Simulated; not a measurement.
**Which way do the moments of MnAu4 point?**

Wanted: the anisotropy energy of MnAu4 on more than one mesh.

Program: an electronic-structure code. Level of theory: PBEsol; plane-wave spin-polarised DFT, collinear, default PAW files, self-consistent single point. Results are calculated unless marked as measured.

**1. The starting structure**

The structure is tetragonal, space group I4/m (No. 87). Conventional cell: a = 6.531 Å, b = 6.531 Å, c = 4.002 Å, α = 90.00°, β = 90.00°, γ = 90.00°. Nearest to Mn lie 12 Au at 2.86 to 2.93 Å. Au has 9 Au at 2.85 to 2.98 Å and 3 Mn at 2.86 to 2.93 Å nearest. Farther neighbours are not listed.

Structure file:

```cif
data_structure
_symmetry_space_group_name_H-M 'I4/m'
_symmetry_Int_Tables_number 87
_cell_length_a 6.5306
_cell_length_b 6.5306
_cell_length_c 4.0021
_cell_angle_alpha 90.000
_cell_angle_beta 90.000
_cell_angle_gamma 90.000
_cell_volume 170.68
loop_
_atom_site_label
_atom_site_type_symbol
_atom_site_symmetry_multiplicity
_atom_site_Wyckoff_symbol
_atom_site_fract_x
_atom_site_fract_y
_atom_site_fract_z
_atom_site_occupancy
Mn1 Mn 2 a 0.00000 0.00000 0.00000 1
Au1 Au 8 h 0.79539 0.39846 0.00000 1
```

**2. Self-consistent state**

The anisotropy is taken about the ferromagnetic state from the start «ferro +», the lowest with moments of 3 typed orders that finished (1 did not); other orders were not tried. Wavevectors q are in fractions of the reciprocal vectors of the smallest cell of the crystal, not of the conventional one.

Input file input.yaml:

```yaml
crystal:
  lattice:
    - [-3.2652766479, 3.2652766479, 2.0010586799]
    - [3.2652766479, -3.2652766479, 2.0010586799]
    - [3.2652766479, 3.2652766479, -2.0010586799]
  atoms:
    - { symbol: Mn, position: [0.0, 0.0, 0.0], spin: 3.5 }
    - { symbol: Au, position: [0.60154496, 0.79538826, 0.39693323] }
    - { symbol: Au, position: [0.79538826, 0.39845504, 0.1938433] }
    - { symbol: Au, position: [0.20461174, 0.60154496, 0.8061567] }
    - { symbol: Au, position: [0.39845504, 0.20461174, 0.60306677] }
magnetization:
  spin_polarized: true
kpoints:
  mp_grid: { grid: [14, 14, 14] }
hamiltonian:
  xc: pbesol
scf:
  occupations: { method: fermi_dirac, width: 0.1 }
  lower_state_search: "off"
checkpoint:
  write: ground.run
  compress: false
  write_wavefunctions: false
  write_every: 100000
```

Command:

```bash
$ dft run input.yaml --threads 4 --pin off --max-ram 8192MiB --backend cpu --events-out ev --progress --plain --runs-dir out
```

Numbers of over 12 decimals in the logs are rounded to 6 here.

The log of the run:

```text
Engine: dft, aarch64-unknown-linux-gnu
Pseudopotentials: kind: paw
Pseudopotential: Mn, paw, valence charge 15, recommended cutoff 420 eV (normal), Mn.paw
Pseudopotential: Au, paw, valence charge 19, recommended cutoff 420 eV (normal), Au.paw
Functional definition: PBEsol
  exchange = pbesol_x
  correlation = pbesol_c
Crystal: 5 atoms, lattice volume = 85.341 Å³
Basis set: ecut = 420 eV, 1671 PW (Γ)
Bands: 57, of which v1, the nominal top of the filled ones, is band 46 counted from 1 (45 counted from 0)
Symmetry: 8 space group operations
Space group: I4/m (ITA 87), of the structure as read, at distance tolerance 4.4e-5 Å
Magnetic group: BNS 87.75 (UNI 735), of the structure as read, at distance tolerance 4.4e-5 Å
k-points: 376 of 2744
Non-local potential: Mn, projectors of the file, l = 0: 3, l = 1: 2, l = 2: 3, l = 3: 1
Non-local potential: Au, projectors of the file, l = 0: 3, l = 1: 2, l = 2: 2, l = 3: 1
PAW form: soft (Blöchl's): semilocal exchange-correlation on the pseudo side does not see the compensation charge
PAW frozen core: Mn, regenerated for the run's functional, and the local potential with it (the file was generated under x = pbe(κ = 0.804, μ = 0.219515), c = pbe(β = 0.066725))
PAW frozen core: Au, regenerated for the run's functional, and the local potential with it (the file was generated under x = pbe(κ = 0.804, μ = 0.219515), c = pbe(β = 0.066725))
PAW one-centre angular grid: Mn, 590 points (default); XC on 64 Gauss nodes
PAW one-centre angular grid: Au, 590 points (default); XC on 64 Gauss nodes
Initial density: superposition of atomic densities (chi_scale 0.1, normalization cell, long waves kept (reshape's long-wave potential 0.01 eV rms))
Starting moments: Σ|m| = 3.5 μB on 1 of 5 sites
Initial wavefunctions: pseudopotential atomic-orbital guess
Functional: x = pbesol(κ = 0.804, μ = 0.123457), c = pbesol(β = 0.046)
SCF iter   1: F=—  HF=-55924.632642 eV  |F-HF|=—  |Δ(HF+E_count)|=         —  Δρ=3.55e-1 (↑1.44e-1 ↓3.55e-1)  dr2=2.92e2  dr2_m=1.15e1  M=0.160 μB ∫|m|=0.299 μB  β_m=0.30  ethr=3.10e-3  ⟨swp⟩=5.6  Hψ=135009  notcnv=0  defer=540
preconditioner: auto → Kerker (q_TF=auto, 2.758 Å⁻¹)  [metal: Δε(μ)=0.001 eV  Ē_g=9.019 eV  σ=0.100 eV  W_gap=0.00  n_scr=36 (ndim 8)  ℏωp=28.7 eV  f_vac=0.000  D(μ)=6.29/eV (n_scr^D=62)]
spin=Collinear: Kerker preconditioning applied to the charge; magnetization (m = ρ↑ − ρ↓) channel mixes plain (no charge-response kernel on spin).
SCF iter   2: F=—  HF=-55902.186089 eV  |F-HF|=—  |Δ(HF+E_count)|=    2.24e1  Δρ=1.25e-1 (↑1.25e-1 ↓8.85e-2)  dr2=2.70e1  dr2_m=3.14e-1  M=3.405 μB ∫|m|=3.531 μB  β_m=0.30  ethr=3.10e-3  ⟨swp⟩=4.0  Hψ=103005  notcnv=0  defer=1965
SCF iter   3: F=—  HF=-55898.144526 eV  |F-HF|=—  |Δ(HF+E_count)|=    4.04e0  Δρ=4.54e-2 (↑2.49e-2 ↓4.54e-2)  dr2=3.45e0  dr2_m=2.92e-1  M=3.783 μB ∫|m|=4.010 μB  β_m=0.30  ethr=3.10e-3  ⟨swp⟩=3.7  Hψ=94773  notcnv=0  defer=1791
SCF iter   4: F=—  HF=-55897.499972 eV  |F-HF|=—  |Δ(HF+E_count)|=   6.45e-1  Δρ=4.15e-2 (↑4.15e-2 ↓1.01e-2)  dr2=2.63e0  dr2_m=3.60e-1  M=3.735 μB ∫|m|=3.981 μB  β_m=0.30  ethr=3.10e-3  ⟨swp⟩=2.6  Hψ=78931  notcnv=0  defer=1840
SCF iter   5: F=—  HF=-55897.637217 eV  |F-HF|=—  |Δ(HF+E_count)|=   1.37e-1  Δρ=4.68e-2 (↑1.57e-2 ↓4.68e-2)  dr2=3.10e0  dr2_m=2.53e-1  M=3.999 μB ∫|m|=4.233 μB  β_m=0.30  ethr=2.89e-3  ⟨swp⟩=3.1  Hψ=74225  notcnv=0  defer=1840
SCF iter   6: F=—  HF=-55897.379124 eV  |F-HF|=—  |Δ(HF+E_count)|=   2.58e-1  Δρ=3.02e-2 (↑1.07e-2 ↓3.02e-2)  dr2=5.89e-1  dr2_m=3.03e-1  M=4.071 μB ∫|m|=4.338 μB  β_m=0.30  ethr=2.89e-3  ⟨swp⟩=2.0  Hψ=57693  notcnv=0  defer=1836
SCF iter   7: F=—  HF=-55897.334525 eV  |F-HF|=—  |Δ(HF+E_count)|=   4.46e-2  Δρ=1.68e-2 (↑1.68e-2 ↓1.44e-2)  dr2=9.07e-3  dr2_m=1.88e-1  M=4.047 μB ∫|m|=4.341 μB  β_m=0.30  ethr=6.47e-4  ⟨swp⟩=2.2  Hψ=49997  notcnv=0  defer=1836
Mixer restart at iter 7: flushing history
spin-set hold released at iteration 7 (the charge has settled, or the pull on large starting moments outlasts its swing): the magnetisation degrees of freedom join the quasi-Newton model from the next iteration; the mixer history was flushed
SCF iter   8: F=—  HF=-55897.350761 eV  |F-HF|=—  |Δ(HF+E_count)|=   1.62e-2  Δρ=1.21e-2 (↑1.20e-2 ↓1.21e-2)  dr2=2.61e-3  dr2_m=1.12e-1  M=4.073 μB ∫|m|=4.377 μB  β_m=0.65  ethr=9.97e-6  ⟨swp⟩=2.0  Hψ=64363  notcnv=0  defer=1818
SCF iter   9: F=—  HF=-55897.383875 eV  |F-HF|=—  |Δ(HF+E_count)|=   3.31e-2  Δρ=5.79e-3 (↑5.79e-3 ↓2.81e-3)  dr2=5.23e-2  dr2_m=1.88e-3  M=4.113 μB ∫|m|=4.450 μB  β_m=0.51  ethr=2.87e-6  ⟨swp⟩=2.5  Hψ=81350  notcnv=0  defer=1818
SCF iter  10: F=—  HF=-55897.376043 eV  |F-HF|=—  |Δ(HF+E_count)|=   7.83e-3  Δρ=4.22e-4 (↑3.11e-4 ↓4.22e-4)  dr2=4.27e-4  dr2_m=3.84e-5  M=4.136 μB ∫|m|=4.474 μB  β_m=0.68  ethr=2.87e-6  ⟨swp⟩=2.0  Hψ=83126  notcnv=0  defer=1818
SCF iter  11: F=—  HF=-55897.375988 eV  |F-HF|=—  |Δ(HF+E_count)|=   5.52e-5  Δρ=1.44e-4 (↑1.31e-4 ↓1.44e-4)  dr2=1.26e-4  dr2_m=1.36e-6  M=4.134 μB ∫|m|=4.473 μB  β_m=0.84  ethr=4.70e-7  ⟨swp⟩=1.6  Hψ=58974  notcnv=0  defer=1815
SCF iter  12: F=—  HF=-55897.375968 eV  |F-HF|=—  |Δ(HF+E_count)|=   2.01e-5  Δρ=4.38e-5 (↑3.90e-5 ↓4.38e-5)  dr2=1.27e-5  dr2_m=3.31e-8  M=4.134 μB ∫|m|=4.472 μB  β_m=0.88  ethr=1.38e-7  ⟨swp⟩=1.1  Hψ=41248  notcnv=0  defer=1815
SCF iter  13: F=—  HF=-55897.375964 eV  |F-HF|=—  |Δ(HF+E_count)|=   4.36e-6  Δρ=9.50e-6 (↑9.50e-6 ↓8.77e-6)  dr2=2.05e-7  dr2_m=2.32e-8  M=4.134 μB ∫|m|=4.472 μB  β_m=0.94  ethr=1.39e-8  ⟨swp⟩=1.9  Hψ=54417  notcnv=0  defer=1815
iter 14 met the thresholds in force, and the SCF goes on: an eigenvalue changes by 1.74 meV, over its tolerance of 0.50 meV (output.eigenvalues, Limitations)
SCF iter  14: F=-55897.375964 eV  HF=-55897.375964 eV  |F-HF|=8.08e-8  |Δ(HF+E_count)|=   3.36e-8  Δρ=5.80e-6 (↑5.80e-6 ↓4.37e-6)  dr2=9.10e-8  dr2_m=9.97e-10  M=4.133 μB ∫|m|=4.472 μB  β_m=0.97  ethr=1.10e-10  ⟨swp⟩=9.5  Hψ=141587  notcnv=0
SCF iter  15: F=-55897.375964 eV  HF=-55897.375964 eV  |F-HF|=2.98e-9  |Δ(HF+E_count)|=   1.11e-8  Δρ=1.14e-6 (↑1.14e-6 ↓1.04e-6)  dr2=4.06e-9  dr2_m=1.47e-11  M=4.133 μB ∫|m|=4.472 μB  ethr=1.00e-10  ⟨swp⟩=1.0  Hψ=99057  notcnv=0
SCF 1 converged in 15 iterations: F = -55897.375964 eV  dr2 = 4.06e-9
[...]
SCF converged after 15 iterations
an eigenvalue changed by more than its tolerance at an iteration that met the thresholds in force, so the SCF went on 1 time: the last check found none over its tolerance
Magnetization: 4.1335 μB (47.5667 up, 43.4333 down)
Absolute magnetization: 4.4775 μB (∫|ρ↑−ρ↓|, with the PAW one-centre terms)
Spin contamination: 0.2802 ħ² per cell (⟨S²⟩ above its minimum at these occupations)
Per-site moments (μB) at R_I (Å): [(3.997448, 1.178713), (0.025904, 1.175107), (0.025904, 1.175107), (0.025904, 1.175107), (0.025904, 1.175107)]
Free energy (F): -55897.375964 eV
Harris-Foulkes:  -55897.375964 eV  (|F-HF|=2.98e-9)
Internal energy: -55897.323232 eV  (E = F + TS)
E sigma→0 (E₀):  -55897.349598 eV
Entropy (-TS):   -0.052732 eV (-10.546 meV/atom)
Fermi energy:    18.851723 eV
--- Per-component energies (eV) ---
  E_band       = -1153.234723
  E_kinetic    = 2715.409073
  E_local      = -8952.047896  (includes V_loc(G=0)·N_el)
  E_nonlocal   = 558.438798
  E_hartree    = 3761.468277
  E_xc         = -1016.785723
  E_vxc        = -1240.289225  (∫ρ·V_xc dr)
  E_paw        = -39536.688490  (= ΣΔE_a)
  E_vpaw       = -1757.689946  (= ΣTr[D̂ρ^β])
  E_aug_tail   = 0.005610  (compensation charges beyond the density's cutoff)
  E_ewald      = -13428.530447
  E_core_change = 1.407567  (= ΣΔE_core)
  E_smearing   = -0.052732  (= −TS)
  E_closure    = 0.000000  (closes the sum)
  Σ components = -55897.375964   (vs F -55897.375964, Δ=0.00e0)
```

Wall time 96 s (4 threads of Arm Neoverse V1, shared host); peak memory 2.1 GiB; 5.8 min of CPU time.

Reading the cycles: dr2 is the Hartree energy of the density residual (eV), the measure of convergence; HF is the Harris–Foulkes estimate of the energy, which meets the free energy F at convergence.

Site moment by atom:

| atom | site moment (μB) |
| --- | --- |
| Mn1 | 4.00 |
| Au2 | 0.03 |
| Au3 | 0.03 |
| Au4 | 0.03 |
| Au5 | 0.03 |

**3. Anisotropy on a 10×10×10 mesh**

Without spin–orbit coupling the computed energy does not depend on the moments' direction. This run adds it in second variation and turns the moments along several directions.

input.yaml, the sections that differ from step 2:

```yaml
crystal:
  lattice:
    - [-3.2652766479, 3.2652766479, 2.0010586799]
    - [3.2652766479, -3.2652766479, 2.0010586799]
    - [3.2652766479, 3.2652766479, -2.0010586799]
  atoms:
    - { symbol: Mn, position: [0.0, 0.0, 0.0], spin: 4.0 }
    - { symbol: Au, position: [0.60154496, 0.79538826, 0.39693323] }
    - { symbol: Au, position: [0.79538826, 0.39845504, 0.1938433] }
    - { symbol: Au, position: [0.20461174, 0.60154496, 0.8061567] }
    - { symbol: Au, position: [0.39845504, 0.20461174, 0.60306677] }
output:
  eigenstates:
    nscf_kmesh: { grid: [10, 10, 10] }
    top_band: c92
    magnetocrystalline_anisotropy: {}
checkpoint:
  read: ground.run
# magnetization, kpoints, hamiltonian, scf: as in step 2
```

The log of the run:

```text
Warning: checkpoint.read: spin seed differs: saved …, current 072225621599…; the loaded state replaces the seed-built initial guess (but the starting_ns of a DFT+U solve that opens without the state's occupation matrices), so the run may converge into the producing seed's basin, or, where the symmetry group that follows from this deck's starting moments and starting_ns does not hold the saved magnetisation, lose that [...]
[...]
Crystal: 5 atoms, lattice volume = 85.341 Å³
Basis set: ecut = 420 eV, 1671 PW (Γ)
Bands: 57, of which v1, the nominal top of the filled ones, is band 46 counted from 1 (45 counted from 0)
Symmetry: 8 space group operations
[...]
k-points: 376 of 2744
[...]
Starting moments: Σ|m| = 4 μB on 1 of 5 sites; this step starts from the density that it was given
[...]
iter 1 solved again at ethr=4.77e-9 eV; its pass at ethr=3.10e-3 eV (dr2=4.34e-6 eV) is discarded
[...]
SCF iter   2: F=-55897.375964 eV  HF=-55897.375964 eV  |F-HF|=3.64e-10  |Δ(HF+E_count)|=   4.58e-8  Δρ=4.43e-7 (↑4.43e-7 ↓4.42e-7)  dr2=7.88e-10  dr2_m=4.13e-12  M=4.133 μB ∫|m|=4.472 μB  ethr=4.76e-12  ⟨swp⟩=6.8  Hψ=139380  notcnv=0
SCF 1 converged in 2 iterations: F = -55897.375964 eV  dr2 = 7.88e-10
[...]
NSCF: frozen V_eff on 144 k-points
Magnetocrystalline anisotropy: 0 of 144 k-points coupled
Magnetocrystalline anisotropy: 57 of 144 k-points coupled
Magnetocrystalline anisotropy: 114 of 144 k-points coupled
Magnetocrystalline anisotropy: 144 of 144 k-points coupled
SCF converged after 2 iterations
Magnetization: 4.1335 μB (47.5667 up, 43.4333 down)
Absolute magnetization: 4.4775 μB (∫|ρ↑−ρ↓|, with the PAW one-centre terms)
[...]
Per-site moments (μB) at R_I (Å): [(3.997446, 1.178713), (0.025904, 1.175107), (0.025904, 1.175107), (0.025904, 1.175107), (0.025904, 1.175107)]
Free energy (F): -55897.375964 eV
[...]
Internal energy: -55897.323232 eV  (E = F + TS)
E sigma→0 (E₀):  -55897.349598 eV
Entropy (-TS):   -0.052732 eV (-10.546 meV/atom)
Fermi energy:    18.851716 eV
[...]
--- Band table (eV; the first three rows and the last of 752) ---
  k-point 0 ↑: bands = [... 42 lower, 16.6841, 16.7547, 17.1318, 17.1318, 19.9315, 20.4894, 20.4894, 21.1869, ... 7 higher]
  k-point 1 ↑: bands = [... 42 lower, 16.6087, 16.7126, 17.1535, 17.1905, 19.4338, 20.4479, 20.5407, 21.7552, ... 7 higher]
  k-point 2 ↑: bands = [... 42 lower, 16.6292, 16.6436, 17.2025, 17.2840, 18.7013, 20.3652, 20.6145, 22.7268, ... 7 higher]
  k-point 375 ↓: bands = [... 42 lower, 17.1092, 17.1092, 20.2577, 20.3288, 20.3288, 20.3384, 20.4703, 20.5847, ... 7 higher]
```

Wall time 2.9 min (4 threads); peak memory 2.1 GiB.

Numbers from this step:

```
free energy               : -55897.3760 eV
magnetization             : 4.133 μB
symmetry operations       : 8
final state               : ferromagnetic
kernel scale              : 1.010
Goldstone residual        : 0.008722
uniaxial constants K1, K2 : 0.01458, -0.002015 meV
K1, K2 by tetrahedra      : 0.04544, 0.03979 meV
```

Force theorem, second variation; meV a cell from the first direction. Anisotropy, by row:

| x | y | z | energy (meV) | energy tetrahedra (meV) | beyond first order (meV) | spread (meV) | spread tetrahedra (meV) | on atom Mn1 (meV) | on atom Au2 (meV) | on atom Au3 (meV) | on atom Au4 (meV) | on atom Au5 (meV) |
| --- | --- | --- | --- | --- | --- | --- | --- | --- | --- | --- | --- | --- |
| 0 | 0 | 1 | 0 | 0 | 4.44e-4 | 0 | 0 | 0 | 0 | 0 | 0 | 0 |
| -0.7071 | 0.7071 | 0 | 0.01284 | 0.08509 | 6.22e-4 | 0.2988 | 1.048 | -0.07414 | -0.1344 | 0.1811 | 0.1811 | -0.1344 |
| -0.9659 | 0.2588 | 0 | 0.01289 | 0.08479 | 6.38e-4 | 0.2842 | 0.9486 | -0.07392 | -0.1653 | 0.2118 | 0.2118 | -0.1653 |
| -0.9659 | -0.2588 | 0 | 0.01198 | 0.08581 | 6.35e-4 | 0.2409 | 0.8498 | -0.0739 | -0.007942 | 0.05363 | 0.05363 | -0.007942 |
| -0.5 | 0.5 | 0.7071 | 0.006855 | 0.03263 | 6.14e-4 | 0.4369 | 0.8025 | -0.03723 | -0.06741 | 0.0913 | 0.0913 | -0.06741 |
| 0.5 | -0.5 | 0.7071 | 0.006855 | 0.03263 | 6.14e-4 | 0.4363 | 0.789 | -0.03723 | -0.06741 | 0.0913 | 0.0913 | -0.06741 |

Energies count from the first direction. The columns «spread» are the scatter between sub-meshes. A cell here is the cell of the run, with 5 atoms. «Beyond first order» is the run's estimate of what its approximation leaves out. The last columns give the parts found on single atoms, which need not add up to the whole.

The directions spread over 0.0129 meV a cell, the easiest of those tried, (0.00, 0.00, 1.00), lying 0° from the conventional c axis. The largest of the run's measures of uncertainty (scatter between sub-meshes where computed, gap between the sums, terms beyond first order) is 1.05 meV.

**4. Anisotropy on a 16×16×16 mesh**

Differences of this size are sensitive to the sampling, so the pass is repeated on another mesh.

Changes to input.yaml since step 3:

```diff
@@ -22,3 +22,3 @@
   eigenstates:
-    nscf_kmesh: { grid: [10, 10, 10] }
+    nscf_kmesh: { grid: [16, 16, 16] }
     top_band: c92
```

The log of the run:

```text
[...]
Crystal: 5 atoms, lattice volume = 85.341 Å³
Basis set: ecut = 420 eV, 1671 PW (Γ)
Bands: 57, of which v1, the nominal top of the filled ones, is band 46 counted from 1 (45 counted from 0)
Symmetry: 8 space group operations
[...]
k-points: 376 of 2744
[...]
SCF iter   2: F=-55897.375964 eV  HF=-55897.375964 eV  |F-HF|=3.64e-10  |Δ(HF+E_count)|=   4.58e-8  Δρ=4.43e-7 (↑4.43e-7 ↓4.42e-7)  dr2=7.88e-10  dr2_m=4.13e-12  M=4.133 μB ∫|m|=4.472 μB  ethr=4.76e-12  ⟨swp⟩=6.8  Hψ=139380  notcnv=0
SCF 1 converged in 2 iterations: F = -55897.375964 eV  dr2 = 7.88e-10
[...]
Magnetocrystalline anisotropy: 0 of 554 k-points coupled
Magnetocrystalline anisotropy: 57 of 554 k-points coupled
[...]
Magnetocrystalline anisotropy: 554 of 554 k-points coupled
SCF converged after 2 iterations
Magnetization: 4.1335 μB (47.5667 up, 43.4333 down)
Absolute magnetization: 4.4775 μB (∫|ρ↑−ρ↓|, with the PAW one-centre terms)
[...]
Per-site moments (μB) at R_I (Å): [(3.997446, 1.178713), (0.025904, 1.175107), (0.025904, 1.175107), (0.025904, 1.175107), (0.025904, 1.175107)]
Free energy (F): -55897.375964 eV
[...]
Internal energy: -55897.323232 eV  (E = F + TS)
E sigma→0 (E₀):  -55897.349598 eV
Entropy (-TS):   -0.052732 eV (-10.546 meV/atom)
Fermi energy:    18.851716 eV
[...]
--- Band table (eV; the first three rows and the last of 752) ---
  k-point 0 ↑: bands = [... 42 lower, 16.6841, 16.7547, 17.1318, 17.1318, 19.9315, 20.4894, 20.4894, 21.1869, ... 7 higher]
  k-point 1 ↑: bands = [... 42 lower, 16.6087, 16.7126, 17.1535, 17.1905, 19.4338, 20.4479, 20.5407, 21.7552, ... 7 higher]
  k-point 2 ↑: bands = [... 42 lower, 16.6292, 16.6436, 17.2025, 17.2840, 18.7013, 20.3652, 20.6145, 22.7268, ... 7 higher]
  k-point 375 ↓: bands = [... 42 lower, 17.1092, 17.1092, 20.2577, 20.3288, 20.3288, 20.3384, 20.4703, 20.5847, ... 7 higher]
```

It took 7.3 min on 4 threads; peak memory 3.1 GiB; 28 min of CPU time.

Read from the output:

* free energy: -55897.3760 eV
* magnetization: 4.133 μB
* symmetry operations: 8
* final state: ferromagnetic
* kernel scale: 1.011
* Goldstone residual: 0.008774
* uniaxial constants K1, K2: 0.07929, 0.001791 meV
* K1, K2 by tetrahedra: 0.1323, -0.007439 meV

(Continued in part 2 of 2.)

[Logs and program files are shortened in this print: banners, set-up blocks, solver, clock and traceback lines can be left out without a mark of their own.]

[Logs are printed without paths, hosts, clocks, repeated set-up lines and the standing remarks that a program may print on its own settings, such as how far it seeks lower states.]

[Hosts, paths, dates, database ids (printed as entryN), source tags and the programs' standing remarks are cut or masked in the printed files.]

[Where a cell is said to come from a database of computed structures, the database is the Materials Project.]
